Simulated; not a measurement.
# The vacancy V_Cl in KCl (Fm-3m) at charge 0

How does the lattice of KCl (Fm-3m) respond to V_Cl at charge 0, and which states lie at the filling edge? The model is a cell of 32 host atoms with 1 Cl taken out.

Program: an electronic-structure code. Level of theory: plane-wave PAW DFT, PBE; relaxation and single points of a defect supercell. Results are calculated unless marked as measured.

### Step 1. Starting point

The cell holds 31 atoms: 16 K and 15 Cl. Cell: a = 11.047 Å, b = 11.047 Å, c = 11.047 Å, α = 109.5°, β = 109.5°, γ = 109.5°. It derives from KCl (space group Fm-3m). Nearest the centre at fractional (0.500, 0.500, 0.500): K12 at 3.19 Å, K10 at 3.19 Å, K7 at 3.19 Å, K15 at 3.19 Å, K16 at 3.19 Å, K6 at 3.19 Å, Cl27 at 4.51 Å, Cl24 at 4.51 Å.

Screening for the image-charge correction: ε∞ = 2.28, ε0 = 5.56, computed on the host (DFPT, PBE).

The cell's shortest repeat is 11.0 Å.

The run is spin-polarised, with the moment locked to 1 μB.

### Step 2. Geometry, PBE

Random displacements of about 0.05 Å break the site symmetry at the start, so that the relaxation can reach a distorted minimum if there is one. Forces are taken at one point at (¼, ¼, ¼). The electron count is odd, so at least one spin is unpaired; this run locks the moment at 1 μB.

File q0_M1.relax/input.yaml:

```yaml
crystal:
  lattice:
    - [-6.37791323, 6.37791323, 6.37791323]
    - [6.37791323, -6.37791323, 6.37791323]
    - [6.37791323, 6.37791323, -6.37791323]
  atoms:
    - { symbol: K, position: [0.0, 0.0, 0.0] }
    - { symbol: K, position: [0.0, 0.25, 0.75] }
    - { symbol: K, position: [0.0, 0.5, 0.5] }
    - { symbol: K, position: [0.0, 0.75, 0.25] }
    - { symbol: K, position: [0.25, 0.0, 0.75] }
    - { symbol: K, position: [0.25, 0.25, 0.5] }
    - { symbol: K, position: [0.25, 0.5, 0.25] }
    - { symbol: K, position: [0.25, 0.75, 0.0] }
    - { symbol: K, position: [0.5, 0.0, 0.5] }
    - { symbol: K, position: [0.5, 0.25, 0.25] }
    - { symbol: K, position: [0.5, 0.5, 0.0] }
    - { symbol: K, position: [0.5, 0.75, 0.75] }
    - { symbol: K, position: [0.75, 0.0, 0.25] }
    - { symbol: K, position: [0.75, 0.25, 0.0] }
    - { symbol: K, position: [0.75, 0.5, 0.75] }
    - { symbol: K, position: [0.75, 0.75, 0.5] }
    - { symbol: Cl, position: [0.0, 0.0, 0.5] }
    - { symbol: Cl, position: [0.0, 0.25, 0.25] }
    - { symbol: Cl, position: [0.0, 0.5, 0.0] }
    - { symbol: Cl, position: [0.0, 0.75, 0.75] }
    - { symbol: Cl, position: [0.25, 0.0, 0.25] }
    - { symbol: Cl, position: [0.25, 0.25, 0.0] }
    - { symbol: Cl, position: [0.25, 0.5, 0.75] }
    - { symbol: Cl, position: [0.25, 0.75, 0.5] }
    - { symbol: Cl, position: [0.5, 0.0, 0.0] }
    - { symbol: Cl, position: [0.5, 0.25, 0.75] }
    - { symbol: Cl, position: [0.5, 0.5, 0.5] }
    - { symbol: Cl, position: [0.5, 0.75, 0.25] }
    - { symbol: Cl, position: [0.75, 0.0, 0.75] }
    - { symbol: Cl, position: [0.75, 0.25, 0.5] }
    - { symbol: Cl, position: [0.75, 0.5, 0.25] }
    - { symbol: Cl, position: [0.75, 0.75, 0.0] }
  supercell: [1, 1, 1]
  defects: [{ vacancy: 26 }]
basis:
  ecutwfc: 420
  xc_grid: 2
hamiltonian:
  xc: pbe
  pseudopotentials: { kind: paw, paw: { folder: soft_1 } }
kpoints:
  mp_grid: { grid: [1, 1, 1], shift: [0.25, 0.25, 0.25] }
magnetization:
  spin_polarized: true
  initial_magnetization: 1
  spin_locking: { lock_magnetization: hard }
scf:
  occupations: { method: fixed }
  max_iter: 80
output:
  forces: true
  charged_corrections: { epsilon: 2.28, static_epsilon: 5.56 }
relax:
  f_tol: 0.01
  max_steps: 80
  random_displacement: { amplitude: 0.05, seed: 3653 }
checkpoint:
  write: "../q0_M1.relax.run"
  compress: false
  write_wavefunctions: true
  write_every: 100000
```

Run with:

```sh
> dft run input.yaml --threads 4 --pin off --max-ram 15073MiB --backend cpu --events-out ev --progress --plain --runs-dir out
```

Numbers of over 12 decimals in the logs are rounded to 6 here.

Output:

```text
[... repeated set-up lines and file paths are left out, and long positions are rounded to six places ...]
Engine: dft, aarch64-unknown-linux-gnu
Pseudopotentials: kind: paw
Pseudopotential: K, paw, valence charge 9, recommended cutoff 420 eV (normal), soft_1/K.paw
Pseudopotential: Cl, paw, valence charge 7, recommended cutoff 420 eV (normal), soft_1/Cl.paw
Functional definition: PBE
  parameter kappa = 0.804
  parameter beta = 0.066725
  exchange = pbe_x(kappa = kappa, mu = beta*pi^2/3)
  correlation = pbe_c(beta = beta)
Crystal: 31 atoms, lattice volume = 1037.757 Å³
Basis set: ecut = 420 eV, 20377 PW (Γ), exchange–correlation on 150×150×150 points (8 copies of the dense FFT grid, shifted against one another)
Bands: 156, of which v1, the nominal top of the filled ones, is band 125 counted from 1 (124 counted from 0)
Symmetry: 1 space group operations
k-points: 1
Non-local potential: K, projectors of the file, l = 0: 3, l = 1: 2, l = 2: 2
Non-local potential: Cl, projectors of the file, l = 0: 2, l = 1: 2, l = 2: 1
PAW form: soft (Blöchl's): semilocal exchange-correlation on the pseudo side does not see the compensation charge
PAW one-centre angular grid: K, 110 points (default); XC on 64 Gauss nodes
PAW one-centre angular grid: Cl, 110 points (default); XC on 64 Gauss nodes
Initial density: superposition of atomic densities (chi_scale 0.1, normalization cell, long waves kept (reshape's long-wave potential 0.21 eV rms))
Starting moments: Σ|m| = 1 μB on 31 of 31 sites
Initial wavefunctions: pseudopotential atomic-orbital guess
Functional: x = pbe(κ = 0.804, μ = 0.219515), c = pbe(β = 0.066725)
SCF iter   1: F=—  HF=-40869.390629 eV  |F-HF|=—  |Δ(HF+E_count)|=         —  Δρ=2.28e-2 (↑2.23e-2 ↓2.28e-2)  dr2=3.53e1  dr2_m=3.34e-2  M=1.000 μB ∫|m|=1.033 μB  β_m=0.30  ethr=3.10e-3  ⟨swp⟩=5.0  Hψ=915  notcnv=0  defer=56
preconditioner: auto → Resta (q_TF=auto, 2.151 Å⁻¹)  ε∞=3.9  [insulator: Δε(μ)=1.902 eV  Ē_g=6.466 eV  n_scr=176 (ndim 8)  ℏωp=11.0 eV  f_vac=0.000  ε∞_Penn≈3.9]
spin=Collinear: Resta preconditioning applied to the charge; magnetization (m = ρ↑ − ρ↓) channel mixes plain (no charge-response kernel on spin).
SCF iter   2: F=—  HF=-40860.897953 eV  |F-HF|=—  |Δ(HF+E_count)|=    8.49e0  Δρ=1.31e-2 (↑1.27e-2 ↓1.31e-2)  dr2=1.32e1  dr2_m=1.89e-2  M=1.000 μB ∫|m|=1.028 μB  β_m=0.51  ethr=3.10e-3  ⟨swp⟩=4.0  Hψ=601  notcnv=0  defer=56
SCF iter   3: F=—  HF=-40855.742377 eV  |F-HF|=—  |Δ(HF+E_count)|=    5.16e0  Δρ=3.28e-3 (↑3.28e-3 ↓3.28e-3)  dr2=8.62e-1  dr2_m=9.29e-4  M=1.000 μB ∫|m|=1.057 μB  β_m=0.76  ethr=3.10e-3  ⟨swp⟩=3.5  Hψ=701  notcnv=0  defer=56
SCF iter   4: F=—  HF=-40855.634538 eV  |F-HF|=—  |Δ(HF+E_count)|=   1.08e-1  Δρ=1.22e-3 (↑1.04e-3 ↓1.22e-3)  dr2=8.63e-2  dr2_m=1.32e-4  M=1.000 μB ∫|m|=1.029 μB  β_m=0.79  ethr=3.46e-4  ⟨swp⟩=3.5  Hψ=583  notcnv=0  defer=58
SCF iter   5: F=—  HF=-40855.664541 eV  |F-HF|=—  |Δ(HF+E_count)|=   3.00e-2  Δρ=3.41e-4 (↑2.89e-4 ↓3.41e-4)  dr2=6.87e-3  dr2_m=6.24e-5  M=1.000 μB ∫|m|=1.010 μB  β_m=0.90  ethr=3.47e-5  ⟨swp⟩=3.5  Hψ=484  notcnv=0  defer=58
SCF iter   6: F=—  HF=-40855.681747 eV  |F-HF|=—  |Δ(HF+E_count)|=   1.72e-2  Δρ=8.28e-5 (↑6.60e-5 ↓8.28e-5)  dr2=3.13e-4  dr2_m=2.69e-6  M=1.000 μB ∫|m|=1.006 μB  β_m=0.95  ethr=2.76e-6  ⟨swp⟩=4.5  Hψ=517  notcnv=0  defer=59
SCF iter   7: F=—  HF=-40855.682957 eV  |F-HF|=—  |Δ(HF+E_count)|=   1.21e-3  Δρ=2.79e-5 (↑2.43e-5 ↓2.79e-5)  dr2=3.34e-5  dr2_m=3.07e-7  M=1.000 μB ∫|m|=1.007 μB  β_m=0.95  ethr=1.26e-7  ⟨swp⟩=3.0  Hψ=537  notcnv=0  defer=59
SCF iter   8: F=—  HF=-40855.682964 eV  |F-HF|=—  |Δ(HF+E_count)|=   7.49e-6  Δρ=5.63e-6 (↑5.63e-6 ↓5.43e-6)  dr2=2.24e-6  dr2_m=1.33e-8  M=1.000 μB ∫|m|=1.007 μB  β_m=0.97  ethr=1.00e-9  ⟨swp⟩=3.0  Hψ=1112  notcnv=0
SCF iter   9: F=-40855.682963 eV  HF=-40855.682963 eV  |F-HF|=8.04e-7  |Δ(HF+E_count)|=   9.23e-7  Δρ=1.72e-6 (↑1.72e-6 ↓1.42e-6)  dr2=2.41e-7  dr2_m=8.47e-10  M=1.000 μB ∫|m|=1.007 μB  ethr=8.98e-10  ⟨swp⟩=4.5  Hψ=850  notcnv=0
SCF 1 converged in 9 iterations: F = -40855.682963 eV  dr2 = 2.41e-7
  greatest PAW one-centre occupation: 0.988 electrons in one spin orbital (limit 2), on the K atom at site 9 (counted from 0), in its partial waves of l = 0
relax step   1: F+E_penalty+E_count = -40855.68296250 eV  Δ(F+E_penalty+E_count) = +0.000e0 eV  max|allowed force component| = 1.319e-1 eV/Å  Δτ_max = 0.0000 Å  (9 SCF iters, dr2 threshold 2.50e-6 eV, accepted)
[... the SCF cycles and remarks between the steps are left out from here to the last step ...]
relax step   2: F+E_penalty+E_count = -40855.74129574 eV  Δ(F+E_penalty+E_count) = -5.833e-2 eV  max|allowed force component| = 6.511e-2 eV/Å  Δτ_max = 0.0584 Å  (6 SCF iters, dr2 threshold 1.09e-6 eV, accepted)
relax step   3: F+E_penalty+E_count = -40855.75721011 eV  Δ(F+E_penalty+E_count) = -1.591e-2 eV  max|allowed force component| = 3.978e-3 eV/Å  Δτ_max = 0.0498 Å  (6 SCF iters, dr2 threshold 2.65e-7 eV, accepted)
iter 1 solved again at ethr=8.37e-11 eV; its pass at ethr=3.10e-3 eV (dr2=2.09e-7 eV) is discarded
SCF iter   1: F=—  HF=-40855.757210 eV  |F-HF|=—  |Δ(HF+E_count)|=         —  Δρ=2.00e-6 (↑2.00e-6 ↓1.98e-6)  dr2=2.07e-7  dr2_m=2.09e-10  M=1.000 μB ∫|m|=1.007 μB  β_m=0.30  ethr=8.37e-11  ⟨swp⟩=1.0  Hψ=764  notcnv=0  defer=52
SCF iter   2: F=-40855.757210 eV  HF=-40855.757210 eV  |F-HF|=6.26e-9  |Δ(HF+E_count)|=   1.78e-9  Δρ=1.27e-6 (↑1.27e-6 ↓1.25e-6)  dr2=9.23e-8  dr2_m=1.20e-10  M=1.000 μB ∫|m|=1.007 μB  ethr=4.02e-11  ⟨swp⟩=3.0  Hψ=837  notcnv=0
SCF 4 converged in 2 iterations: F = -40855.757210 eV  dr2 = 9.23e-8
relax step   4: F+E_penalty+E_count = -40855.75721016 eV  Δ(F+E_penalty+E_count) = -4.728e-8 eV  max|allowed force component| = 3.990e-3 eV/Å  Δτ_max = 0.0000 Å  (2 SCF iters, accepted)
NSCF: frozen V_eff on 1 k-points
the band table was solved once a step of the walk had ended and its energy, with any forces and stress, was formed, with the checks that follow a solve (1745 applications of the Hamiltonian). They found nothing against the state; [...]
SCF converged after 2 iterations
Magnetization: 1.0000 μB (125.0000 up, 124.0000 down)
Absolute magnetization: 1.0073 μB (∫|ρ↑−ρ↓|, with the PAW one-centre terms)
Spin contamination: 0.0001 ħ² per cell (⟨S²⟩ above its minimum at these occupations)
Per-site moments (μB) at R_I (Å): [(0.000328788, 1.314904), (0.000359508, 1.313624), (0.000328727, 1.314880), [... 28 left out ...]
Free energy (F): -40855.757210 eV
Harris-Foulkes:  -40855.757210 eV  (|F-HF|=6.26e-9)
Internal energy: -40855.757210 eV  (E = F + TS)
E sigma→0 (E₀):  -40855.757210 eV
Fermi energy:    4.722196 (↑ 4.722196, ↓ 0.247318) eV
--- Per-component energies (eV) ---
  E_band       = -2202.525328
  E_kinetic    = 6376.811094
  E_local      = -13749.564260  (includes V_loc(G=0)·N_el)
  E_nonlocal   = 670.620031
  E_hartree    = 4711.104293
  E_xc         = -3791.102655
  E_vxc        = -4408.936910  (∫ρ·V_xc dr)
  E_paw        = -22400.987247  (= ΣΔE_a)
  E_vpaw       = -513.668248  (= ΣTr[D̂ρ^β])
  E_aug_tail   = 0.001573  (compensation charges beyond the density's cutoff)
  E_ewald      = -12672.640038
  E_smearing   = -0.000000  (= −TS)
  E_closure    = -0.000000  (closes the sum)
  Σ components = -40855.757210   (vs F -40855.757210, Δ=0.00e0)
--- Forces (eV/Å), atoms counted from 1 ---
  atom   1  K     -0.00084732    -0.00029100    -0.00138547
  atom   2  K      0.00085575     0.00100608     0.00060372
  atom   3  K     -0.00086221    -0.00146467     0.00065895
  atom   4  K      0.00220758    -0.00077838     0.00126578
  atom   5  K     -0.00100574    -0.00100833    -0.00320250
  atom   6  K      0.00135662     0.00181742    -0.00166405
  atom   7  K     -0.00004115    -0.00073209    -0.00153706
  atom   8  K      0.00025181    -0.00137467    -0.00066492
  atom   9  K     -0.00116907     0.00143735     0.00088876
  atom  10  K     -0.00005612     0.00218378    -0.00273614
  atom  11  K     -0.00000519     0.00008724    -0.00151507
  atom  12  K      0.00063475     0.00010934     0.00031614
  atom  13  K      0.00030607     0.00183187    -0.00061967
  atom  14  K      0.00086089    -0.00077024    -0.00300733
  atom  15  K      0.00016013     0.00102192    -0.00275387
  atom  16  K     -0.00023475    -0.00168851    -0.00251305
  atom  17  Cl    -0.00083637    -0.00103291     0.00228560
  atom  18  Cl     0.00079807     0.00097174     0.00238834
  atom  19  Cl     0.00048089    -0.00040967     0.00162599
  atom  20  Cl     0.00094446     0.00398973     0.00258786
  atom  21  Cl     0.00018211    -0.00035231     0.00178302
  atom  22  Cl     0.00012512    -0.00045126     0.00233864
  atom  23  Cl    -0.00249757     0.00076061    -0.00030308
  atom  24  Cl     0.00005467     0.00093541    -0.00131313
  atom  25  Cl    -0.00017256     0.00004105     0.00370122
  atom  26  Cl    -0.00017844    -0.00184860     0.00087873
  atom  27  Cl     0.00106664    -0.00129533    -0.00150162
  atom  28  Cl     0.00003931    -0.00145380     0.00031702
  atom  29  Cl    -0.00091056    -0.00109105    -0.00060098
  atom  30  Cl    -0.00065473    -0.00057846     0.00188090
  atom  31  Cl    -0.00082964     0.00041834     0.00156750
  max |Σ_I F_I| component: 2.30e-4 eV/Å
--- Band table (eV) ---
  k-point 0 ↑: bands = ["-26.9357", "-26.9337", "-26.9330", "-26.9328", [... 148 left out ...] "8.5082", "8.5241", "8.5242", "8.5245"]
  k-point 0 ↓: bands = ["-26.9219", "-26.9200", "-26.9193", "-26.9192", [... 148 left out ...] "8.5050", "8.5319", "8.5320", "8.5323"]
--- Relaxed structure (4 steps of the walk, 4 accepted, 0 SCFs on fresh bases) ---
  F+E_penalty+E_count = -40855.75721016 eV   max|allowed force component| = 3.990e-3 eV/Å
  atoms:
    - { symbol: K, position: [-0.000152, -0.000293, 0.000682] }
    - { symbol: K, position: [-0.000317, 0.249528, 0.750482] }
    - { symbol: K, position: [-0.000127, 0.499703, 0.500756] }
    - { symbol: K, position: [-0.000327, 0.749377, 0.250506] }
    - { symbol: K, position: [0.250034, -0.000109, 0.750716] }
    - { symbol: K, position: [0.248201, 0.248075, 0.500459] }
    - { symbol: K, position: [0.248409, 0.499790, 0.249088] }
    - { symbol: K, position: [0.249829, 0.749637, 0.000681] }
    - { symbol: K, position: [0.499746, -0.000259, 0.500636] }
    - { symbol: K, position: [0.499782, 0.248150, 0.248902] }
    - { symbol: K, position: [0.499857, 0.499730, 0.000622] }
    - { symbol: K, position: [0.499747, 0.751200, 0.752160] }
    - { symbol: K, position: [0.749741, -0.000290, 0.250523] }
    - { symbol: K, position: [0.749968, 0.249688, 0.000612] }
    - { symbol: K, position: [0.751484, 0.499837, 0.752139] }
    - { symbol: K, position: [0.751714, 0.751499, 0.500717] }
    - { symbol: Cl, position: [-0.000137, -0.000337, 0.500653] }
    - { symbol: Cl, position: [-0.000886, 0.249296, 0.250277] }
    - { symbol: Cl, position: [-0.000230, 0.499517, 0.000569] }
    - { symbol: Cl, position: [0.000170, 0.749889, 0.750724] }
    - { symbol: Cl, position: [0.249392, -0.001078, 0.250301] }
    - { symbol: Cl, position: [0.249414, 0.249297, 4.295569811557033e-5] }
    - { symbol: Cl, position: [0.249471, 0.499745, 0.750983] }
    - { symbol: Cl, position: [0.249540, 0.750014, 0.500565] }
    - { symbol: Cl, position: [0.499581, -0.000518, 0.000582] }
    - { symbol: Cl, position: [0.499953, 0.249477, 0.751044] }
    - { symbol: Cl, position: [0.500035, 0.750045, 0.250417] }
    - { symbol: Cl, position: [0.750097, 0.000167, 0.750957] }
    - { symbol: Cl, position: [0.750111, 0.249457, 0.500675] }
    - { symbol: Cl, position: [0.750018, 0.499531, 0.250376] }
    - { symbol: Cl, position: [0.749997, 0.749908, 0.001199] }
```

Run time: 49 s. Hardware: 4 threads of Arm Neoverse V1, shared host; peak memory 1.9 GiB.

Relaxation path:

```
step  energy less that of the first step (eV)  largest force component (eV/Å)
   1                                   0.0000                          0.1319
   2                                  -0.0583                          0.0651
   3                                  -0.0742                          0.0040
   4                                  -0.0742                          0.0040
```

The atoms that moved most (Å, from the sites as typed, ahead of the random displacement, the mean shift of all atoms taken out):

```
atom      dx      dy      dz  length
 K16   0.000   0.001   0.023   0.023
 K10  -0.020  -0.001   0.001   0.020
 K12   0.020   0.000   0.000   0.020
  K7   0.000  -0.019   0.002   0.020
  K6  -0.001  -0.001  -0.019   0.019
 K15   0.000   0.019   0.002   0.019
Cl21  -0.004   0.000  -0.005   0.007
Cl23   0.005   0.000  -0.004   0.006
```

The relaxed structure:

```xyz
31
Lattice="-6.3779 6.3779 6.3779 6.3779 -6.3779 6.3779 6.3779 6.3779 -6.3779" Properties=species:S:1:pos:R:3 pbc="T T T"
K     0.0034    0.0052   -0.0072
K     6.3800    3.1930   -3.1971
K     6.3817    0.0059   -0.0075
K     6.3792   -3.1838    3.1797
K     3.1926    6.3834   -3.1940
K     3.1911    3.1927   -0.0267
K     3.1919   -0.0146    3.1833
K     3.1921   -3.1834    6.3702
K     0.0040    6.3820   -0.0073
K    -0.0174    3.1924    3.1828
K     0.0032    0.0048    6.3713
K     6.4010    3.1935    3.1812
K    -3.1858    6.3814    3.1821
K    -3.1868    3.1947    6.3718
K     3.1921    6.4021    3.1837
K     3.1922    3.1949    6.3938
Cl    3.1918    3.1944   -3.1961
Cl    3.1919    0.0006   -0.0119
Cl    3.1910   -3.1837    3.1808
Cl    9.5697    0.0064   -0.0042
Cl   -0.0011    3.1939   -0.0127
Cl   -0.0005    0.0010    3.1805
Cl    6.3859    3.1935   -0.0113
Cl    6.3845    0.0006    3.1825
Cl   -3.1859    3.1933    3.1793
Cl    3.1926    6.3876   -0.0103
Cl    3.1917    0.0026    6.3758
Cl    0.0065    9.5725   -0.0044
Cl    0.0001    6.3864    3.1819
Cl   -0.0007    3.1945    6.3726
Cl    0.0071    0.0082    9.5586
```

The largest force component ends at 0.0040 eV/Å, within the tolerance of 0.01 eV/Å. The energy fell by 0.07 eV, counted from the randomly displaced start.

The atoms nearest to the centre after the run:

```
atom  distance (Å)
  K7         3.204
 K16         3.205
 K10         3.206
 K12         3.212
 K15         3.213
  K6         3.216
Cl27         4.507
Cl30         4.507
Cl22         4.509
Cl28         4.511
Cl20         4.511
Cl24         4.514
Cl29         4.516
Cl18         4.518
Cl21         4.520
Cl31         4.521
```

(Continued in part 2 of 2.)

[Logs are printed without paths, hosts, clocks, repeated set-up lines and the standing remarks that a program may print on its own settings, such as how far it seeks lower states.]

[Hosts, paths, dates, database ids (printed as entryN), source tags and the programs' standing remarks are cut or masked in the printed files.]

[A defect's name tells the site on which it was built; relaxed atoms can leave that site.]

[For some hosts the program warned that the k-mesh of the response run may be too coarse for force constants and the static dielectric constant; such warnings are not shown here.]
